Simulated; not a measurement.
# Collinear magnetic orders of MnO2, part 2 of 2

Does MnO2 prefer parallel or opposed moments?

Plane-wave spin-polarised DFT; first run at PBEsol with U = 4 eV on Mn d; each input names its own settings.

So far, largest site moment (μB): step 2 (run 1 (ferro ++)) 2.77; step 3 (start 2: antiferro q=(0,1/2,1/2) +−+−) 2.68; step 4 (order 3, typed as antiferro +−) 2.77.

In doubt: couplings from runs with rigid moments are approximate, which bears on exchange couplings and what follows from them.

## Step 5: Run 4 (antiferro q=(1/2,1/2,1/2) +−+−)

Level of this step: PBEsol with U = 4 eV on Mn d; plane-wave spin-polarised DFT, collinear, default PAW files, self-consistent single point.

The density is converged from the given moments; the state reached depends on that start.

The shells start from the occupation matrices of the lowest run so far, in the hope that the orders share one orbital state.

This order needs a doubled cell of 12 atoms.

input.yaml

```yaml
crystal:
  lattice:
    - [2.8555887026, 1.6486749062, 18.4254066764]
    - [0.0, 1.6486749062, 18.4254066764]
    - [1.4277943513, -0.8243374531, 18.4254066764]
  atoms:
    - { symbol: Mn, position: [0.75, 0.5, 0.5], spin: 4.5 }
    - { symbol: Mn, position: [0.25, 0.5, 0.5], spin: -4.5 }
    - { symbol: Mn, position: [0.0, 0.0, 0.0], spin: 4.5 }
    - { symbol: Mn, position: [0.5, 0.0, 0.0], spin: -4.5 }
    - { symbol: O, position: [0.8161383, 0.3677234, 0.3677234] }
    - { symbol: O, position: [0.3161383, 0.3677234, 0.3677234] }
    - { symbol: O, position: [0.60052472, 0.79895056, 0.79895056] }
    - { symbol: O, position: [0.10052472, 0.79895056, 0.79895056] }
    - { symbol: O, position: [0.89947528, 0.20104944, 0.20104944] }
    - { symbol: O, position: [0.39947528, 0.20104944, 0.20104944] }
    - { symbol: O, position: [0.6838617, 0.6322766, 0.6322766] }
    - { symbol: O, position: [0.1838617, 0.6322766, 0.6322766] }
magnetization:
  spin_polarized: true
kpoints:
  mp_grid: { grid: [6, 12, 12] }
hamiltonian:
  xc: pbesol
  hubbard:
    occupation_matrices:
      a0_more:
        matrix:
          - [0.992, 0.0, 0.0, 0.0, 0.0]
          - [0.0, 0.7584, 0.0, 0.0, 0.198]
          - [0.0, 0.0, 0.7584, 0.198, 0.0]
          - [0.0, 0.0, 0.198, 0.8261, 0.0]
          - [0.0, 0.198, 0.0, 0.0, 0.8261]
      a0_less:
        matrix:
          - [0.1031, 0.0, 0.0, 0.0, 0.0]
          - [0.0, 0.2357, 0.0, 0.0, -0.1149]
          - [0.0, 0.0, 0.2357, -0.1149, 0.0]
          - [0.0, 0.0, -0.1149, 0.2173, 0.0]
          - [0.0, -0.1149, 0.0, 0.0, 0.2173]
      a1_more:
        matrix:
          - [0.992, 0.0, 0.0, 0.0, 0.0]
          - [0.0, 0.7583, 0.0, 0.0, -0.1981]
          - [0.0, 0.0, 0.7583, -0.1981, 0.0]
          - [0.0, 0.0, -0.1981, 0.8261, 0.0]
          - [0.0, -0.1981, 0.0, 0.0, 0.8261]
      a1_less:
        matrix:
          - [0.1035, 0.0, 0.0, 0.0, 0.0]
          - [0.0, 0.2358, 0.0, 0.0, 0.1149]
          - [0.0, 0.0, 0.2358, 0.1149, 0.0]
          - [0.0, 0.0, 0.1149, 0.2173, 0.0]
          - [0.0, 0.1149, 0.0, 0.0, 0.2173]
    sites:
      - { site: 0, l: d, u_eff: 4.0, starting_ns: [{ spin: up, occupation_matrix: a0_more }, { spin: down, occupation_matrix: a0_less }] }
      - { site: 1, l: d, u_eff: 4.0, starting_ns: [{ spin: up, occupation_matrix: a0_less }, { spin: down, occupation_matrix: a0_more }] }
      - { site: 2, l: d, u_eff: 4.0, starting_ns: [{ spin: up, occupation_matrix: a1_more }, { spin: down, occupation_matrix: a1_less }] }
      - { site: 3, l: d, u_eff: 4.0, starting_ns: [{ spin: up, occupation_matrix: a1_less }, { spin: down, occupation_matrix: a1_more }] }
    projectors: ortho-atomic
scf:
  occupations: { method: fermi_dirac, width: 0.05 }
  lower_state_search: "off"
checkpoint:
  write: ground.run
  compress: false
  write_wavefunctions: false
  write_every: 100000
```

Command:

```console
$ dft run input.yaml --threads 4 --pin off --max-ram 8192MiB --backend cpu --events-out ev --progress --plain --runs-dir out
```

Numbers of over 12 decimals in the logs are rounded to 6 here.

The program printed:

```text
[...]
Crystal: 12 atoms, lattice volume = 130.118 Å³
Basis set: ecut = 420 eV, 2551 PW (Γ)
Bands: 76, of which v1, the nominal top of the filled ones, is band 54 counted from 1 (53 counted from 0)
Symmetry: 6 space group operations
[...]
k-points: 98 of 864 (time reversal used)
[...]
Starting moments: Σ|m| = 18 μB on 4 of 12 sites
[...]
Free energy (F): -19950.750739 eV
[...]
Internal energy: -19950.750739 eV  (E = F + TS)
E sigma→0 (E₀):  -19950.750739 eV
Fermi energy:    8.219807 eV
[...]
--- Specified on-site occupations, and those of the state reported ---
  electrons in the specified blocks: 20.6812 specified, 20.6819 found
[...]
Occupation matrices written to <dir>
[key lines of the parts left out:]
SCF converged after 15 iterations
Magnetization: 0.0000 μB (54.0000 up, 54.0000 down)
```

The job ended after 49 s (4 threads of Arm Neoverse V2, shared host; peak memory 2.7 GiB; 3.2 min of CPU time).

The run ends antiferromagnetic, with moments up to 2.77 μB, 0.218 meV an atom above the first run in free energy.

## Step 6: Ranking

Lowest of the starts tried; no proof of the ground state. Ranking, by row:

| typed order | final state | order kept | energy over the lowest (meV an atom) | energy (meV a magnetic atom) | largest moment (μB) | net moment (μB a cell) | atoms |
| --- | --- | --- | --- | --- | --- | --- | --- |
| ferro ++ | ferromagnetic | yes | 0 | 0 | 2.772 | 6 | 6 |
| antiferro q=(1/2,1/2,1/2) +-+- | antiferromagnetic | yes | 0.218 | 0.653 | 2.772 | 0 | 12 |
| antiferro +- | antiferromagnetic | yes | 0.448 | 1.344 | 2.771 | 0 | 6 |
| antiferro q=(0,1/2,1/2) +-+- | antiferromagnetic | yes | 20.18 | 60.53 | 2.679 | 0 | 12 |

## Step 7: Do the couplings give these energies?

Couplings from a run on the lowest state (rigid moments), the nearest shells, then any above a tenth of the largest J:

| pair | distance (Å) | mean J (meV) | range within the shell (meV) |
| --- | --- | --- | --- |
| Mn–Mn | 2.86 | 8.71 | 0 |
| Mn–Mn | 4.89 | 0.0503 | 0 |
| Mn–Mn | 4.95 | 0.166 | 0 |
| Mn–Mn | 5.66 | 0.0219 | 0 |
| Mn–Mn | 5.71 | -0.782 | 0.0069 |
| Mn–Mn | 6.34 | 0.00553 | 0 |
| Mn–Mn | 7.52 | 0.00169 | 0 |
| Mn–Mn | 7.56 | 0.0125 | 0 |

With E = −Σ J e·e over ordered pairs, summed pair by pair out to 11.42 Å, the orders cost (meV a magnetic atom):

| typed order | self-consistent | from the couplings |
| --- | --- | --- |
| ferro ++ | 0.0 | 0.0 |
| antiferro q=(1/2,1/2,1/2) +-+- | 0.7 | 0.5 |
| antiferro +- | 1.3 | 1.1 |
| antiferro q=(0,1/2,1/2) +-+- | 60.5 | 71.6 |

## Step 8: Results

```
lowest state found                : ferromagnetic (typed ferro ++)
largest site moment in that state : 2.77 μB
net moment a cell in that state   : 6 μB
next state                        : antiferromagnetic, 0.653 meV a magnetic atom higher
```

**Reading.** Of the runs that finished, the ferromagnetic state from the start «ferro ++» lies lowest, with moments up to 2.77 μB, 0.65 meV a magnetic atom below the next, an antiferromagnetic state. The two lowest states lie so close that the mesh, the functional or spin–orbit coupling could swap them. The moments on Mn change by no more than 4 % between the orders, so they keep their size. The couplings rank the orders as the self-consistent runs do; the largest miss is 11.1 meV, on an order at 60.5 meV.

Caveats: Only 4 distinct collinear end states were compared; further patterns, canted and longer-period orders are not in the ranking. The cell is a computed entry of a database, at its computed volume; whether it is the phase that this substance takes at low temperature was not checked, so the results belong to this structure alone.

[Logs and program files are shortened in this print: banners, set-up blocks, solver, clock and traceback lines can be left out without a mark of their own.]

[Logs are printed without paths, hosts, clocks, repeated set-up lines and the standing remarks that a program may print on its own settings, such as how far it seeks lower states.]

[Hosts, paths, dates, database ids (printed as entryN), source tags and the programs' standing remarks are cut or masked in the printed files.]

[Where a cell is said to come from a database of computed structures, the database is the Materials Project.]
